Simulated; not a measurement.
# NiPSe3: Hubbard U from linear response

Aim: a Hubbard U for Ni in NiPSe3 from linear response, and how it converges.

Calculated with an electronic-structure code; functionals named at each step; plane waves, collinear spin, no spin–orbit coupling.

Most raw output is cut from this account.

In doubt: warnings of the run leave room for a lower electronic state (in some of the runs), so energies may not be the lowest and differences between runs may mislead.

**1. Set-up**

The structure is monoclinic, space group C2/m (No. 12). Conventional cell: a = 6.160 Å, b = 10.677 Å, c = 6.932 Å, α = 90.00°, β = 107.18°, γ = 90.00°. Ni has 6 Se at 2.50 to 2.51 Å nearest. Nearest to P lie 1 P at 2.24 Å and 3 Se at 2.25 Å. Nearest to Se lie 1 P at 2.25 Å and 2 Ni at 2.50 Å. Nearest to Se lie 1 P at 2.25 Å and 2 Ni at 2.50 to 2.51 Å. Farther neighbours and most contacts between anions are not listed.

The cell comes from a database of computed structures, and need not be the one that the compound takes in experiment.

**2. Choosing the state**

The response depends on the magnetic state, so a state is chosen first, with a typed U.

2 starts were run under PBE with U = 6.12 eV on Ni d; the lowest per atom is taken, and its run is shown. Energies are taken at zero occupation width.

File input.yaml:

```yaml
crystal:
  lattice:
    - [3.080181, -5.338396, 0.0]
    - [3.080181, 5.338396, 0.0]
    - [-2.047523, 0.0, 6.623039]
  atoms:
    - { symbol: Ni, position: [0.333351, 0.666649, 0.0], spin: 2.0 }
    - { symbol: Ni, position: [0.666649, 0.333351, 0.0], spin: -2.0 }
    - { symbol: P, position: [0.943587, 0.943587, 0.830796] }
    - { symbol: P, position: [0.056413, 0.056413, 0.169204] }
    - { symbol: Se, position: [0.28155, 0.28155, 0.768851] }
    - { symbol: Se, position: [0.71845, 0.71845, 0.231149] }
    - { symbol: Se, position: [0.922756, 0.564454, 0.768952] }
    - { symbol: Se, position: [0.564454, 0.922756, 0.768952] }
    - { symbol: Se, position: [0.077244, 0.435546, 0.231048] }
    - { symbol: Se, position: [0.435546, 0.077244, 0.231048] }
magnetization:
  spin_polarized: true
kpoints:
  mp_grid: { grid: [5, 5, 4] }
hamiltonian:
  xc: pbe
  hubbard: { sites: [{ species: Ni, l: d, u_eff: 6.12 }] }
scf:
  occupations: { method: fermi_dirac, width: 0.05 }
output:
  eigenvalues: true
  write_density: true
  write_potential: true
  elf: true
  volumetric_format: npy
```

On the command line:

```
dft run input.yaml --threads 4 --pin off --max-ram 9216MiB --backend cpu --events-out ev --progress --plain --runs-dir out
```

It took 2 min on 4 threads of Arm Neoverse V1, shared host; peak memory 1.4 GiB; 8 min of CPU time.

```tsv
start	atoms	final state	energy (meV an atom)
parallel ++	10	ferromagnetic	8.0
compensated +−	10	antiferromagnetic	0.0
```

Spin moment in the sphere by atom:

```tsv
atom	spin moment in the sphere (μB)
Ni1	1.38
Ni2	-1.38
P3	0.00
P4	0.00
Se5	0.00
Se6	0.00
Se7	0.00
Se8	0.00
Se9	0.00
Se10	0.00
```

Spin density of the compensated +− start:

Spin density in the ac plane of the conventional cell at fractional y = 0.000, with atoms of P and Se within 0.2 Å of it.

Ten even steps from '_' (-4.09 × 1e-7 e/Å³) to '@' (3.71 × 1e-7 e/Å³), each cell a mean:
```
**++++++******++++==++++++++++++**
++++++**##%%@@##++++==++++++++++++
++++++##@@@@@@@@++++++++++++++++++
====++**++--####**++++++++++======
====++%%....****++++++**++====--==
==**####++====++++++**++++++==--==
++####@@**==++++==++==++++++++++==
++**####****++++==++++++++++++++++
**********++++========++++++++++++
++++++++++++==========++++****++**
++++++++++++++======++++******++##
++++++++++++++++==++++++**##@@##**
++====++++++++++++++++==++##%%##++
==----++++**++**++++++==--**##--%%
======++==++**++++****==__++##==++
++++==++++++++++++##@@##**##**++++
++++==++++++++++++##@@%%@@%%++++++
++++++++++++++++==++%%####**++++++
****++++++++++++++==++++++++++++**
```
Columns run along a (6.2 Å), rows up along c (6.9 Å), edges of the conventional cell, whose origin can differ from the input's. Atoms in or near the plane, at fractional coordinates: P at (0.94, 0.83), P at (0.06, 0.17), Se at (0.28, 0.77), Se at (0.72, 0.23).

**3. PBE, one cell**

The cheapest recipe shifts the site in the one cell.

Changes to input.yaml since step 2:

```diff
@@ -6,4 +6,4 @@
   atoms:
-    - { symbol: Ni, position: [0.333351, 0.666649, 0.0], spin: 2.0 }
-    - { symbol: Ni, position: [0.666649, 0.333351, 0.0], spin: -2.0 }
+    - { symbol: Ni, position: [0.333351, 0.666649, 0.0], spin: 1.5 }
+    - { symbol: Ni, position: [0.666649, 0.333351, 0.0], spin: -1.5 }
     - { symbol: P, position: [0.943587, 0.943587, 0.830796] }
@@ -19,6 +19,6 @@
 kpoints:
-  mp_grid: { grid: [5, 5, 4] }
+  mp_grid: { grid: [4, 4, 3] }
 hamiltonian:
   xc: pbe
-  hubbard: { sites: [{ species: Ni, l: d, u_eff: 6.12 }] }
+  hubbard: { sites: [{ species: Ni, l: d, u_eff: linear-response }] }
 scf:
@@ -27,5 +27 @@
   eigenvalues: true
-  write_density: true
-  write_potential: true
-  elf: true
-  volumetric_format: npy
```

Elapsed: 3.3 min, on 4 threads; peak memory 1.2 GiB; 13 min of CPU time.

Site by site:

```tsv
site	electrons	χ₀ (1/eV)	χ (1/eV)	U (eV)
Ni1	8.723	-0.509	-0.1167	6.56
Ni2	8.723	-0.509	-0.1167	6.56
```

For Ni1 the on-site elements alone give 1/χ₀ − 1/χ = 6.60 eV, the inverses of the full matrices 6.48 eV, and the program reports 6.56 eV, after an interpolation towards a dense mesh that it makes on unshifted meshes and on single cells of several shells. The state, moments and gap printed next belong to the closing SCF at this U.

Numbers from this step:

- magnetization: 0 μB
- final state: antiferromagnetic
- largest moment: 1.405 μB

U on Ni is 6.56 eV. All images of the site are shifted together here, so the value is not converged.

**4. PBE, q-mesh 1×1×1**

One wavevector alone shifts a site together with all its images.

Changes to input.yaml since step 3:

```diff
@@ -22,3 +22,5 @@
   xc: pbe
-  hubbard: { sites: [{ species: Ni, l: d, u_eff: linear-response }] }
+  hubbard:
+    sites: [{ species: Ni, l: d, u_eff: linear-response }]
+    lr: { qmesh: [1, 1, 1] }
 scf:
```

Run time: 4.2 min. Hardware: 4 threads; peak memory 1.7 GiB; 16 min of CPU time.

Bare and screened response, and U:

```tsv
site	electrons	χ₀ (1/eV)	χ (1/eV)	U (eV)
Ni1	8.723	-0.509	-0.1167	6.56
Ni2	8.723	-0.509	-0.1167	6.56
```

For Ni1 the on-site elements alone give 1/χ₀ − 1/χ = 6.60 eV, the inverses of the full matrices 6.48 eV, and the program reports 6.56 eV, after an interpolation towards a dense mesh that it makes on unshifted meshes and on single cells of several shells. The state, moments and gap printed next belong to the closing SCF at this U.

This step gave:

- magnetization: 0 μB
- final state: antiferromagnetic
- largest moment: 1.405 μB

U on Ni is 6.56 eV here against 6.56 eV (-0.0 %) in the run that differs in the way the response is sampled alone (PBE, one cell), at 1.3 times its CPU time. Both sample q = 0, one by finite shifts and one by perturbation theory.

**5. PBE, one cell**

This input is changed on purpose, to see how the response run answers a poor choice.

Changes to input.yaml since step 4:

```diff
@@ -19,3 +19,3 @@
 kpoints:
-  mp_grid: { grid: [4, 4, 3] }
+  mp_grid: { grid: [5, 5, 4] }
 hamiltonian:
@@ -24,5 +24,6 @@
     sites: [{ species: Ni, l: d, u_eff: linear-response }]
-    lr: { qmesh: [1, 1, 1] }
+    lr: { d_alpha: 1.0 }
 scf:
   occupations: { method: fermi_dirac, width: 0.05 }
+  max_iter: 100
 output:
```

The job ended after 16 min (4 threads; peak memory 1.6 GiB).

The run was stopped unfinished when the time set aside for it ran out, so what it printed is not taken as a result. The fault in the input: a perturbation far outside the linear range.

**6. PBE, shifted q-mesh 1×1×1**

One wavevector off q = 0 still shifts the images of a site, with changing sign.

Changes to input.yaml since step 5:

```diff
@@ -19,3 +19,3 @@
 kpoints:
-  mp_grid: { grid: [5, 5, 4] }
+  mp_grid: { grid: [4, 4, 4] }
 hamiltonian:
@@ -24,6 +24,5 @@
     sites: [{ species: Ni, l: d, u_eff: linear-response }]
-    lr: { d_alpha: 1.0 }
+    lr: { qmesh: [1, 1, 1], qmesh_shift: [0.5, 0.5, 0.5] }
 scf:
   occupations: { method: fermi_dirac, width: 0.05 }
-  max_iter: 100
 output:
```

Elapsed: 5.7 min, on 4 threads; peak memory 2.4 GiB; 23 min of CPU time.

Site by site:

```tsv
site	electrons	χ₀ (1/eV)	χ (1/eV)	U (eV)
Ni1	8.723	-0.5495	-0.1170	6.70
Ni2	8.723	-0.5495	-0.1170	6.70
```

For Ni1 the on-site elements alone give 1/χ₀ − 1/χ = 6.73 eV, the inverses of the full matrices 6.70 eV, and the program reports 6.70 eV. The state, moments and gap printed next belong to the closing SCF at this U.

Read from the output:

```
magnetization  : 0 μB
final state    : antiferromagnetic
largest moment : 1.413 μB
```

U on Ni is 6.70 eV here against 6.56 eV (+2 %) in the run that differs in the way the response is sampled and in its k-mesh (PBE, q-mesh 1×1×1), at 1.4 times its CPU time. Only one of the two values carries the program's interpolation, which is part of the difference.

**7. PBE, one cell, self-consistent**

The one-shot value comes from a state without U, which may be far from the corrected one. Cycling feeds each U back until it stands.

Changes to input.yaml since step 6:

```diff
@@ -19,3 +19,3 @@
 kpoints:
-  mp_grid: { grid: [4, 4, 4] }
+  mp_grid: { grid: [4, 4, 3] }
 hamiltonian:
@@ -23,4 +23,4 @@
   hubbard:
-    sites: [{ species: Ni, l: d, u_eff: linear-response }]
-    lr: { qmesh: [1, 1, 1], qmesh_shift: [0.5, 0.5, 0.5] }
+    sites: [{ species: Ni, l: d, u_eff: self-consistent }]
+    lr: { max_cycles: 12 }
 scf:
```

It took 11 min on 4 threads; peak memory 1.2 GiB; 44 min of CPU time.

U by cycle:

```tsv
cycle	U put in (eV)	largest change (eV)
1	0	6.6
2	6.56	0.89
3	5.67	0.099
4	5.77	0.011
5	5.76	0.0013
```

The response of each shell:

```tsv
site	electrons	χ₀ (1/eV)	χ (1/eV)	U (eV)
Ni1	8.576	-0.2668	-0.1052	5.76
Ni2	8.576	-0.2668	-0.1052	5.76
```

For Ni1 the on-site elements alone give 1/χ₀ − 1/χ = 5.76 eV, the inverses of the full matrices 5.76 eV, and the program reports 5.76 eV. The state, moments and gap printed next belong to the closing SCF at this U.

Numbers from this step:

| Property | Result |
| --- | --- |
| magnetization | 0 μB |
| final state | antiferromagnetic |
| largest moment | 1.357 μB |

U on Ni is 5.76 eV here against 6.56 eV (-12 %) in the run that differs in self-consistency alone (PBE, one cell), at 3.4 times its CPU time. Both come from one cell, whose images are shifted too.

**8. PBE, q-mesh 1×1×1, with V**

With the ligand p shell among the responding shells, the off-diagonal response gives the inter-site V too, and the on-site U can change with the larger space.

Changes to input.yaml since step 7:

```diff
@@ -23,4 +23,7 @@
   hubbard:
-    sites: [{ species: Ni, l: d, u_eff: self-consistent }]
-    lr: { max_cycles: 12 }
+    sites:
+      - { species: Ni, l: d, u_eff: linear-response }
+      - { species: Se, l: p, u_eff: 0.0 }
+    v: [{ species: [Ni, Se], l: [d, p], v: linear-response, r_cut: 3.481 }]
+    lr: { qmesh: [1, 1, 1] }
 scf:
```

Run time: 9.7 min. Hardware: 4 threads; peak memory 2.1 GiB.

The run was stopped unfinished when the time set aside for it ran out, so what it printed is not taken as a result.

**9. Side by side**

5 further runs (PBE, q-mesh 1×1×1, with ligand U, PBE, q-mesh 1×1×1, all-electron-atomic projectors, PBE, q-mesh 1×1×1, ortho-atomic projectors and PBE, q-mesh 1×1×1, D4 dispersion, low accuracy preset) did not converge, ran out of time or were refused, and are not shown.

```tsv
run	k-mesh	state of the response	U(Ni) (eV)	largest moment at that U (μB)	CPU time
PBE, one cell	4×4×3	chosen order	6.56	1.41	13 min
PBE, q-mesh 1×1×1	4×4×3	chosen order	6.56	1.41	16 min
PBE, shifted q-mesh 1×1×1	4×4×4	chosen order	6.70	1.41	23 min
PBE, one cell, self-consistent	4×4×3	chosen order	5.76	1.36	44 min
```

**10. Outcome**

```yaml
u_ni_self_consistent_one_cell: 5.76 eV
range_of_u_ni_over_these_recipes: 5.76 to 6.70 eV
```

What this shows: Linear response puts U for Ni in NiPSe3 at 6.7 eV (PBE, shifted q-mesh 1×1×1), and the recipes tried spread from 5.8 to 6.7 eV. On one cell a shifted site acts on its own images, and only a mesh of wavevectors or a supercell can show how far that value is converged. Iterating U to self-consistency took 5 cycles and ends at 5.76 eV, against 6.56 eV in one shot on the same sampling. The magnetic states on which the responses were measured: chosen order; 2 starts finished among the 2 run to choose the order.

[Logs and program files are shortened in this print: banners, set-up blocks, solver, clock and traceback lines can be left out without a mark of their own.]

[Logs are printed without paths, hosts, clocks, repeated set-up lines and the standing remarks that a program may print on its own settings, such as how far it seeks lower states.]

[Hosts, paths, dates, database ids (printed as entryN), source tags and the programs' standing remarks are cut or masked in the printed files.]

[Where a cell is said to come from a database of computed structures, the database is the Materials Project.]
